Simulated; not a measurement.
# The substitutional impurity P_Si in In2Si2O7 (C2/m) at charge +1

How does the lattice of In2Si2O7 (C2/m) respond to P_Si at charge +1, and which states lie at the filling edge? The model is a cell of 44 host atoms with 1 Si taken out and 1 P put in.

Method: plane-wave PAW DFT, PBEsol; relaxation of all atoms of a supercell at fixed charge in a uniform background.

## Step 1: The starting structure

The cell holds 44 atoms: 8 In, 7 Si, 1 P and 28 O. Its edges and angles: a = 9.855 Å, b = 7.251 Å, c = 10.900 Å, α = 62.0°, β = 50.8°, γ = 77.5°. It derives from In2Si2O7 (space group C2/m). Nearest the centre at fractional (0.406, 0.184, 0.594): P14 at 0.00 Å, O34 at 1.62 Å, O38 at 1.63 Å, O17 at 1.64 Å, O32 at 1.64 Å, O43 at 2.76 Å, Si10 at 3.24 Å, In3 at 3.39 Å. The cell carries charge +1.

The host's dielectric constants go in as inputs: principal values (3.35, 3.50, 3.70) for the electrons alone, principal values (8.21, 8.85, 11.48) with the ions, from a response run on this crystal (DFPT, PBEsol) at that run's own cell.

The cell's shortest repeat is 7.3 Å.

## Step 2: Relaxation, PBEsol

Each atom starts 0.05 Å or so off its site in a random direction: a symmetric start keeps its symmetry, and would miss off-centre moves and Jahn–Teller distortions. Forces are taken at the zone centre alone. The cell holds 1 electron fewer than the neutral one, with a uniform background that keeps it neutral on the whole.

Input file qp1.relax/input.yaml:

```yaml
crystal:
  lattice:
    - [-1.04047277, 8.64923477, 4.60844663]
    - [5.59263573, 0.0, 4.6144771]
    - [6.6331085, 8.64923477, 0.00603047]
  atoms:
    - { symbol: In, position: [0.346206, 0.653794, 0.346206] }
    - { symbol: In, position: [0.346206, 0.653794, 0.846206] }
    - { symbol: In, position: [0.846206, 0.153794, 0.346206] }
    - { symbol: In, position: [0.846206, 0.153794, 0.846206] }
    - { symbol: In, position: [0.153794, 0.846206, 0.153794] }
    - { symbol: In, position: [0.153794, 0.846206, 0.653794] }
    - { symbol: In, position: [0.653794, 0.346206, 0.153794] }
    - { symbol: In, position: [0.653794, 0.346206, 0.653794] }
    - { symbol: Si, position: [0.094041, 0.315715, 0.405959] }
    - { symbol: Si, position: [0.094041, 0.315715, 0.905959] }
    - { symbol: Si, position: [0.594041, 0.815715, 0.405959] }
    - { symbol: Si, position: [0.594041, 0.815715, 0.905959] }
    - { symbol: Si, position: [0.405959, 0.184285, 0.094041] }
    - { symbol: Si, position: [0.405959, 0.184285, 0.594041] }
    - { symbol: Si, position: [0.905959, 0.684285, 0.094041] }
    - { symbol: Si, position: [0.905959, 0.684285, 0.594041] }
    - { symbol: O, position: [0.430146, 0.351247, 0.413068] }
    - { symbol: O, position: [0.430146, 0.351247, 0.913068] }
    - { symbol: O, position: [0.930146, 0.851247, 0.413068] }
    - { symbol: O, position: [0.930146, 0.851247, 0.913068] }
    - { symbol: O, position: [0.413068, 0.805539, 0.430146] }
    - { symbol: O, position: [0.413068, 0.805539, 0.930146] }
    - { symbol: O, position: [0.913068, 0.305539, 0.430146] }
    - { symbol: O, position: [0.913068, 0.305539, 0.930146] }
    - { symbol: O, position: [0.069854, 0.148753, 0.086932] }
    - { symbol: O, position: [0.069854, 0.148753, 0.586932] }
    - { symbol: O, position: [0.569854, 0.648753, 0.086932] }
    - { symbol: O, position: [0.569854, 0.648753, 0.586932] }
    - { symbol: O, position: [0.086932, 0.694461, 0.069854] }
    - { symbol: O, position: [0.086932, 0.694461, 0.569854] }
    - { symbol: O, position: [0.586932, 0.194461, 0.069854] }
    - { symbol: O, position: [0.586932, 0.194461, 0.569854] }
    - { symbol: O, position: [0.25, 0.25, 0.25] }
    - { symbol: O, position: [0.25, 0.25, 0.75] }
    - { symbol: O, position: [0.75, 0.75, 0.25] }
    - { symbol: O, position: [0.75, 0.75, 0.75] }
    - { symbol: O, position: [0.33731, 0.945181, 0.16269] }
    - { symbol: O, position: [0.33731, 0.945181, 0.66269] }
    - { symbol: O, position: [0.83731, 0.445181, 0.16269] }
    - { symbol: O, position: [0.83731, 0.445181, 0.66269] }
    - { symbol: O, position: [0.16269, 0.554819, 0.33731] }
    - { symbol: O, position: [0.16269, 0.554819, 0.83731] }
    - { symbol: O, position: [0.66269, 0.054819, 0.33731] }
    - { symbol: O, position: [0.66269, 0.054819, 0.83731] }
  supercell: [1, 1, 1]
  defects: [{ substitution: { at: 13, symbol: P } }]
total_charge: 1
basis:
  ecutwfc: 420
  xc_grid: 2
hamiltonian:
  xc: pbesol
kpoints:
  mp_grid: { grid: [1, 1, 1] }
scf:
  occupations: { method: fixed }
  max_iter: 60
output:
  forces: true
  charged_corrections:
    epsilon: [[3.69, 0.0, 0.05], [0.0, 3.5, 0.0], [0.05, 0.0, 3.36]]
    static_epsilon: [[11.04, 0.0, -1.11], [0.0, 8.85, 0.0], [-1.11, 0.0, 8.65]]
    defect_position: [0.405959, 0.184285, 0.594041]
relax:
  f_tol: 0.02
  max_steps: 60
  random_displacement: { amplitude: 0.05, seed: 4343 }
checkpoint:
  write: "../qp1.relax.run"
  compress: false
  write_wavefunctions: true
  write_every: 100000
```

Started as:

```sh
> dft run input.yaml --threads 4 --pin off --max-ram 9420MiB --backend cpu --events-out ev --progress --plain --runs-dir out
```

Numbers of over 12 decimals in the logs are rounded to 6 here.

What it wrote:

```text
[... repeated set-up lines and file paths are left out, and long positions are rounded to six places ...]
Engine: dft, aarch64-unknown-linux-gnu
Pseudopotentials: kind: paw
Pseudopotential: In, paw, valence charge 13, recommended cutoff 420 eV (normal), In.paw
Pseudopotential: Si, paw, valence charge 4, recommended cutoff 420 eV (normal), Si.paw
Pseudopotential: P, paw, valence charge 5, recommended cutoff 420 eV (normal), P.paw
Pseudopotential: O, paw, valence charge 6, recommended cutoff 420 eV (normal), O.paw
Functional definition: PBEsol
  exchange = pbesol_x
  correlation = pbesol_c
Crystal: 44 atoms, lattice volume = 528.894 Å³
Basis set: ecut = 420 eV, 10349 PW (Γ), exchange–correlation on 144×100×150 points (8 copies of the dense FFT grid, shifted against one another)
Bands: 196, of which v1, the nominal top of the filled ones, is band 152 counted from 1 (151 counted from 0)
Symmetry: 1 space group operations
k-points: 1
Non-local potential: In, projectors of the file, l = 0: 2, l = 1: 2, l = 2: 2, l = 3: 2
Non-local potential: Si, projectors of the file, l = 0: 2, l = 1: 2, l = 2: 2
Non-local potential: P, projectors of the file, l = 0: 2, l = 1: 2, l = 2: 2
Non-local potential: O, projectors of the file, l = 0: 2, l = 1: 2, l = 2: 1
PAW form: soft (Blöchl's): semilocal exchange-correlation on the pseudo side does not see the compensation charge
PAW frozen core: In, regenerated for the run's functional, and the local potential with it (the file was generated under x = pbe(κ = 0.804, μ = 0.219515), c = pbe(β = 0.066725))
PAW frozen core: Si, regenerated for the run's functional, and the local potential with it (the file was generated under x = pbe(κ = 0.804, μ = 0.219515), c = pbe(β = 0.066725))
PAW frozen core: P, regenerated for the run's functional, and the local potential with it (the file was generated under x = pbe(κ = 0.804, μ = 0.219515), c = pbe(β = 0.066725))
PAW frozen core: O, regenerated for the run's functional, and the local potential with it (the file was generated under x = pbe(κ = 0.804, μ = 0.219515), c = pbe(β = 0.066725))
PAW one-centre angular grid: In, 590 points (default); XC on 64 Gauss nodes
PAW one-centre angular grid: Si, 110 points (default); XC on 64 Gauss nodes
PAW one-centre angular grid: P, 110 points (default); XC on 64 Gauss nodes
PAW one-centre angular grid: O, 110 points (default); XC on 64 Gauss nodes
Initial density: superposition of atomic densities (neutral atoms scaled as one to the charged cell's electrons: chi_scale 0, normalization atom), corrected by the library's trained network
Initial wavefunctions: pseudopotential atomic-orbital guess
Functional: x = pbesol(κ = 0.804, μ = 0.123457), c = pbesol(β = 0.046)
SCF iter   1: F=—  HF=-65032.192401 eV  |F-HF|=—  |Δ(HF+E_count)|=         —  Δρ=9.55e-3  dr2=4.40e-1  ethr=1.77e-3  ⟨swp⟩=6.0  Hψ=712  notcnv=0  defer=39
preconditioner: auto → Resta (q_TF=auto, 2.488 Å⁻¹)  ε∞=3.9  [insulator: Δε(μ)=2.139 eV  Ē_g=16.566 eV  n_scr=138 (ndim 8)  ℏωp=28.2 eV  f_vac=0.053  ε∞_Penn≈3.9]
SCF iter   2: F=—  HF=-65032.057585 eV  |F-HF|=—  |Δ(HF+E_count)|=   1.35e-1  Δρ=2.14e-3  dr2=3.14e-2  ethr=1.45e-4  ⟨swp⟩=3.0  Hψ=290  notcnv=0  defer=42
SCF iter   3: F=—  HF=-65032.048849 eV  |F-HF|=—  |Δ(HF+E_count)|=   8.74e-3  Δρ=9.56e-4  dr2=8.19e-3  ethr=1.03e-5  ⟨swp⟩=4.0  Hψ=363  notcnv=0  defer=42
SCF iter   4: F=—  HF=-65032.046287 eV  |F-HF|=—  |Δ(HF+E_count)|=   2.56e-3  Δρ=3.27e-4  dr2=6.97e-4  ethr=2.69e-6  ⟨swp⟩=2.0  Hψ=245  notcnv=0  defer=42
SCF iter   5: F=—  HF=-65032.046191 eV  |F-HF|=—  |Δ(HF+E_count)|=   9.57e-5  Δρ=1.65e-4  dr2=1.46e-4  ethr=2.29e-7  ⟨swp⟩=2.0  Hψ=313  notcnv=0  defer=42
SCF iter   6: F=—  HF=-65032.046195 eV  |F-HF|=—  |Δ(HF+E_count)|=   4.07e-6  Δρ=7.68e-5  dr2=3.13e-5  ethr=4.80e-8  ⟨swp⟩=3.0  Hψ=316  notcnv=0  defer=42
SCF iter   7: F=-65032.046201 eV  HF=-65032.046201 eV  |F-HF|=7.72e-7  |Δ(HF+E_count)|=   5.41e-6  Δρ=2.37e-5  dr2=2.50e-6  ethr=3.29e-9  ⟨swp⟩=5.0  Hψ=639  notcnv=0
SCF 1 converged in 7 iterations: F = -65032.046201 eV  dr2 = 2.50e-6
  greatest PAW one-centre occupation: 0.991 electrons in one spin orbital (limit 2), on the In atom at site 3 (counted from 0), in its partial waves of l = 2
relax step   1: F+E_penalty+E_count = -65032.04620140 eV  Δ(F+E_penalty+E_count) = +0.000e0 eV  max|allowed force component| = 4.305e0 eV/Å  Δτ_max = 0.0000 Å  (7 SCF iters, dr2 threshold 1.00e-5 eV, accepted)
[... the SCF cycles and remarks between the steps are left out from here to the last step ...]
relax step   2: F+E_penalty+E_count = -65033.72326960 eV  Δ(F+E_penalty+E_count) = -1.677e0 eV  max|allowed force component| = 2.480e0 eV/Å  Δτ_max = 0.1061 Å  (7 SCF iters, dr2 threshold 1.00e-4 eV, accepted)
relax step   3: F+E_penalty+E_count = -65034.35958594 eV  Δ(F+E_penalty+E_count) = -6.363e-1 eV  max|allowed force component| = 3.212e-1 eV/Å  Δτ_max = 0.0792 Å  (6 SCF iters, dr2 threshold 1.00e-4 eV, accepted)
relax step   4: F+E_penalty+E_count = -65034.38009415 eV  Δ(F+E_penalty+E_count) = -2.051e-2 eV  max|allowed force component| = 5.382e-1 eV/Å  Δτ_max = 0.0438 Å  (6 SCF iters, dr2 threshold 6.45e-6 eV, accepted)
relax step   5: F+E_penalty+E_count = -65034.38771396 eV  Δ(F+E_penalty+E_count) = -7.620e-3 eV  max|allowed force component| = 2.299e-2 eV/Å  Δτ_max = 0.0173 Å  (5 SCF iters, dr2 threshold 1.81e-5 eV, accepted)
relax step   6: F+E_penalty+E_count = -65034.38771587 eV  Δ(F+E_penalty+E_count) = -1.914e-6 eV  max|allowed force component| = 2.326e-2 eV/Å  Δτ_max = 0.0000 Å  (4 SCF iters, accepted)
relax step   7: F+E_penalty+E_count = -65034.38771782 eV  Δ(F+E_penalty+E_count) = -1.947e-6 eV  max|allowed force component| = 3.605e-2 eV/Å  Δτ_max = 0.0117 Å  (7 SCF iters, accepted)
relax step   8: F+E_penalty+E_count = -65034.38799149 eV  Δ(F+E_penalty+E_count) = -2.737e-4 eV  max|allowed force component| = 4.197e-3 eV/Å  Δτ_max = 0.0064 Å  (4 SCF iters, dr2 threshold 1.30e-6 eV, accepted)
iter 1 solved again at ethr=3.50e-10 eV; its pass at ethr=3.10e-3 eV (dr2=1.06e-6 eV) is discarded
SCF iter   1: F=—  HF=-65034.388044 eV  |F-HF|=—  |Δ(HF+E_count)|=         —  Δρ=1.60e-5  dr2=1.06e-6  ethr=3.50e-10  ⟨swp⟩=1.0  Hψ=455  notcnv=0  defer=39
SCF iter   2: F=—  HF=-65034.387992 eV  |F-HF|=—  |Δ(HF+E_count)|=   5.18e-5  Δρ=6.71e-6  dr2=2.69e-7  ethr=3.50e-10  ⟨swp⟩=2.0  Hψ=306  notcnv=0  defer=39
SCF iter   3: F=-65034.387992 eV  HF=-65034.387992 eV  |F-HF|=1.74e-8  |Δ(HF+E_count)|=   2.90e-8  Δρ=3.89e-6  dr2=9.89e-8  ethr=3.29e-11  ⟨swp⟩=4.0  Hψ=560  notcnv=0
SCF 9 converged in 3 iterations: F = -65034.387992 eV  dr2 = 9.89e-8
relax step   9: F+E_penalty+E_count = -65034.38799185 eV  Δ(F+E_penalty+E_count) = -3.529e-7 eV  max|allowed force component| = 4.141e-3 eV/Å  Δτ_max = 0.0000 Å  (3 SCF iters, accepted)
NSCF: frozen V_eff on 1 k-points
the band table was solved once a step of the walk had ended and its energy, with any forces and stress, was formed, with the checks that follow a solve (960 applications of the Hamiltonian). They found nothing against the state; [...]
SCF converged after 3 iterations
Free energy (F): -65034.387992 eV
Harris-Foulkes:  -65034.387992 eV  (|F-HF|=1.74e-8)
Internal energy: -65034.387992 eV  (E = F + TS)
E sigma→0 (E₀):  -65034.387992 eV
Fermi energy:    6.356658 eV
--- Per-component energies (eV) ---
  E_band       = -520.645372
  E_kinetic    = 7290.774503
  E_local      = -20402.646878  (includes V_loc(G=0)·N_el)
  E_nonlocal   = 4535.574471
  E_hartree    = 7697.317935
  E_xc         = -4176.231707
  E_vxc        = -3789.772956  (∫ρ·V_xc dr)
  E_paw        = -41056.198648  (= ΣΔE_a)
  E_vpaw       = -3549.282395  (= ΣTr[D̂ρ^β])
  E_aug_tail   = 0.070066  (compensation charges beyond the density's cutoff)
  E_ewald      = -18926.190036
  E_core_change = 3.142302  (= ΣΔE_core)
  E_smearing   = -0.000000  (= −TS)
  E_closure    = 0.000000  (closes the sum)
  E_deformation_potential = 15.295364  (in the stress; not in F)
  Σ components = -65034.387992   (vs F -65034.387992, Δ=0.00e0)
--- Forces (eV/Å), atoms counted from 1 ---
  atom   1  In     0.00008514     0.00048856    -0.00038845
  atom   2  In    -0.00053980     0.00073330    -0.00102687
  atom   3  In    -0.00036373    -0.00012288    -0.00003033
  [... 2 atoms left out ...]
  atom   6  In    -0.00059565    -0.00038911    -0.00212662
  atom   7  In    -0.00027438    -0.00024033     0.00005700
  [... 2 atoms left out ...]
  atom  10  Si     0.00127883    -0.00017063     0.00096217
  [... 3 atoms left out ...]
  atom  14  P      0.00391164     0.00031611     0.00414026
  [... 2 atoms left out ...]
  atom  17  O     -0.00043387    -0.00011094     0.00125996
  [... 14 atoms left out ...]
  atom  32  O     -0.00010302    -0.00003441     0.00151968
  [... 1 atom left out ...]
  atom  34  O      0.00003923     0.00030350     0.00016550
  [... 3 atoms left out ...]
  atom  38  O     -0.00251369     0.00012421    -0.00036465
  [... 4 atoms left out ...]
  atom  43  O     -0.00042520    -0.00007289     0.00010586
  [... 1 atom left out ...]
  max |Σ_I F_I| component: 4.03e-5 eV/Å
--- Charged-cell corrections in eV (Makov–Payne, q = +1.000 e, ε = [[11.040, 0.000, -1.110], [0.000, 8.850, 0.000], [-1.110, 0.000, 8.650]]) ---
  F (periodic)     = -65034.387992  (uncorrected; the corrections below are reported, never added to it)
  E_corr1          = +0.267753  (monopole, q²α_M/2ε̄L, of the cell on which ε is isotropic)
  F Makov-Payne    = -65034.120238  (F + E_corr1; no measured alignment; for a localised charge, not one spread in a band: unchecked)
  no potential alignment in this run, which stands beside a crystal: run the host's input off dft write-host-input, and read the two finished runs by dft place-levels (neither reads a slab, a wire or a sheet, whose cell leaves a vacuum)
--- Band table (eV) ---
  k-point 0: bands = ["-14.4609", "-12.5225", "-12.4910", "-12.2759", [... 188 left out ...] "17.3720", "17.4046", "17.4158", "17.4647"]
--- Relaxed structure (9 steps of the walk, 9 accepted, 0 SCFs on fresh bases) ---
  F+E_penalty+E_count = -65034.38799185 eV   max|allowed force component| = 4.141e-3 eV/Å
  atoms:
    - { symbol: In, position: [0.344337, 0.658255, 0.345994] }
    - { symbol: In, position: [0.347911, 0.651218, 0.847857] }
    - { symbol: In, position: [0.853341, 0.153376, 0.338991] }
    [... 2 atoms left out ...]
    - { symbol: In, position: [0.152084, 0.847072, 0.652010] }
    - { symbol: In, position: [0.660951, 0.345777, 0.146579] }
    [... 2 atoms left out ...]
    - { symbol: Si, position: [0.094268, 0.319400, 0.905668] }
    [... 3 atoms left out ...]
    - { symbol: P, position: [0.402544, 0.189030, 0.597394] }
    [... 2 atoms left out ...]
    - { symbol: O, position: [0.425846, 0.346116, 0.426468] }
    [... 14 atoms left out ...]
    - { symbol: O, position: [0.573475, 0.198466, 0.574096] }
    [... 1 atom left out ...]
    - { symbol: O, position: [0.254645, 0.252950, 0.745297] }
    [... 3 atoms left out ...]
    - { symbol: O, position: [0.341508, 0.962978, 0.658427] }
    [... 4 atoms left out ...]
    - { symbol: O, position: [0.665022, 0.056386, 0.334908] }
    [... 1 atom left out ...]
```

Wall time 21 s (4 threads of Arm Neoverse V1, shared host); peak memory 0.73 GiB; 75 s of CPU time.

Step by step:

| step | energy less that of the first step (eV) | largest force component (eV/Å) |
| --- | --- | --- |
| 1 | 0.0000 | 4.3047 |
| 2 | -1.6771 | 2.4798 |
| 3 | -2.3134 | 0.3212 |
| 4 | -2.3339 | 0.5382 |
| 5 | -2.3415 | 0.0230 |
| 6 | -2.3415 | 0.0233 |
| 7 | -2.3415 | 0.0360 |
| 8 | -2.3418 | 0.0042 |
| 9 | -2.3418 | 0.0041 |

The atoms that moved most (Å, from the sites as typed, ahead of the random displacement, the mean shift of all atoms taken out):

| atom | dx | dy | dz | length |
| --- | --- | --- | --- | --- |
| O38 | 0.072 | 0.000 | 0.100 | 0.124 |
| O17 | 0.070 | 0.079 | -0.045 | 0.115 |
| O32 | 0.070 | -0.079 | -0.045 | 0.115 |
| O36 | -0.006 | 0.065 | -0.037 | 0.075 |
| O33 | -0.005 | -0.065 | -0.036 | 0.074 |
| In7 | -0.052 | 0.000 | 0.030 | 0.060 |
| In3 | -0.052 | 0.000 | 0.030 | 0.060 |
| P14 | 0.058 | 0.000 | 0.005 | 0.058 |

The largest force component ends at 0.0041 eV/Å, within the tolerance of 0.02 eV/Å. The energy fell by 2.34 eV, counted from the randomly displaced start.

Neighbours of P14 at the end:

| atom | distance (Å) |
| --- | --- |
| O34 | 1.541 |
| O38 | 1.545 |
| O17 | 1.549 |
| O32 | 1.549 |
| O43 | 2.820 |
| Si10 | 3.201 |
| In8 | 3.435 |
| In1 | 3.435 |
| O26 | 3.442 |
| O22 | 3.442 |
| In6 | 3.463 |
| In2 | 3.463 |
| In3 | 3.478 |
| In7 | 3.478 |

## Step 3: A series in cutoff

Input file qp1.e250/input.yaml:

```yaml
crystal:
  checkpoint: "../qp1.relax.run"
  host: checkpoint
total_charge: 1
basis:
  ecutwfc: 250
  xc_grid: 2
hamiltonian:
  xc: pbesol
kpoints:
  mp_grid: { grid: [1, 1, 1], shift: [0.25, 0.25, 0.25] }
scf:
  occupations: { method: fixed }
  max_iter: 60
output:
  forces: true
  charged_corrections:
    epsilon: [[3.69, 0.0, 0.05], [0.0, 3.5, 0.0], [0.05, 0.0, 3.36]]
    static_epsilon: [[11.04, 0.0, -1.11], [0.0, 8.85, 0.0], [-1.11, 0.0, 8.65]]
    defect_position: [0.405959, 0.184285, 0.594041]
  eigenvalues: true
checkpoint:
  write: "../qp1.e250.run"
  compress: false
  write_wavefunctions: false
  write_every: 100000
```

Single points on the same structure, on Arm Neoverse V1, shared host:

| setting | threads | energy less the last (eV) | largest force (eV/Å) | SCF cycles | time | peak memory (GiB) |
| --- | --- | --- | --- | --- | --- | --- |
| ecutwfc 250 | 4 | 59.4581 | 0.918 | 10 | 4.5 s | 0.63 |
| ecutwfc 300 | 4 | 13.6085 | 0.184 | 9 | 5.1 s | 0.72 |
| ecutwfc 350 | 4 | 2.8030 | 0.108 | 9 | 6 s | 0.78 |
| ecutwfc 420 | 4 | 0.2184 | 0.093 | 9 | 7.5 s | 0.95 |
| ecutwfc 500 | 4 | 0.0321 | 0.096 | 9 | 9.4 s | 1.1 |
| ecutwfc 600 | 4 | 0.0116 | 0.096 | 9 | 11 s | 1.4 |
| ecutwfc 750 | 4 | 0.0000 | 0.096 | 9 | 14 s | 1.8 |

## Step 4: Summary of results

```
charge                                                                 : +1
total moment                                                           : none, the run has no spin polarisation
energy gained in the first finished relaxation of this state as set up : 2.34 eV, from the randomly displaced start
largest displacement from the ideal sites                              : 0.12 Å
neighbours of P14                                                      : O 1.54, O 1.54, O 1.55, O 1.55, O 2.82, Si 3.20 Å
move of P14 off its site                                               : 0.06 Å
```

In words: At charge +1 the cell relaxes by 2.34 eV from its start (a figure that depends in part on that start) in its first finished relaxation; after the last one (PBEsol) atoms stand up to 0.12 Å from the ideal sites. The energy fell by 2.342 eV from the randomly displaced start; against the sites as typed, O38 ends farthest off, by 0.12 Å, once the mean shift is taken out. The character of the states at the filling edge was not obtained, because no run with that analysis finished for this charge. Keep in mind: sampling at the zone centre alone can move energies of charged and open-shell states by tenths of an eV or more in cells of this size; the images are only 7.3 Å apart; PBEsol makes the gap too small and tends to spread out bound carriers; spin–orbit coupling, which can matter with heavy atoms, is left out.

[Logs are printed without paths, hosts, clocks, repeated set-up lines and the standing remarks that a program may print on its own settings, such as how far it seeks lower states.]

[Hosts, paths, dates, database ids (printed as entryN), source tags and the programs' standing remarks are cut or masked in the printed files.]

[A defect's name tells the site on which it was built; relaxed atoms can leave that site.]

[For some hosts the program warned that the k-mesh of the response run may be too coarse for force constants and the static dielectric constant; such warnings are not shown here.]
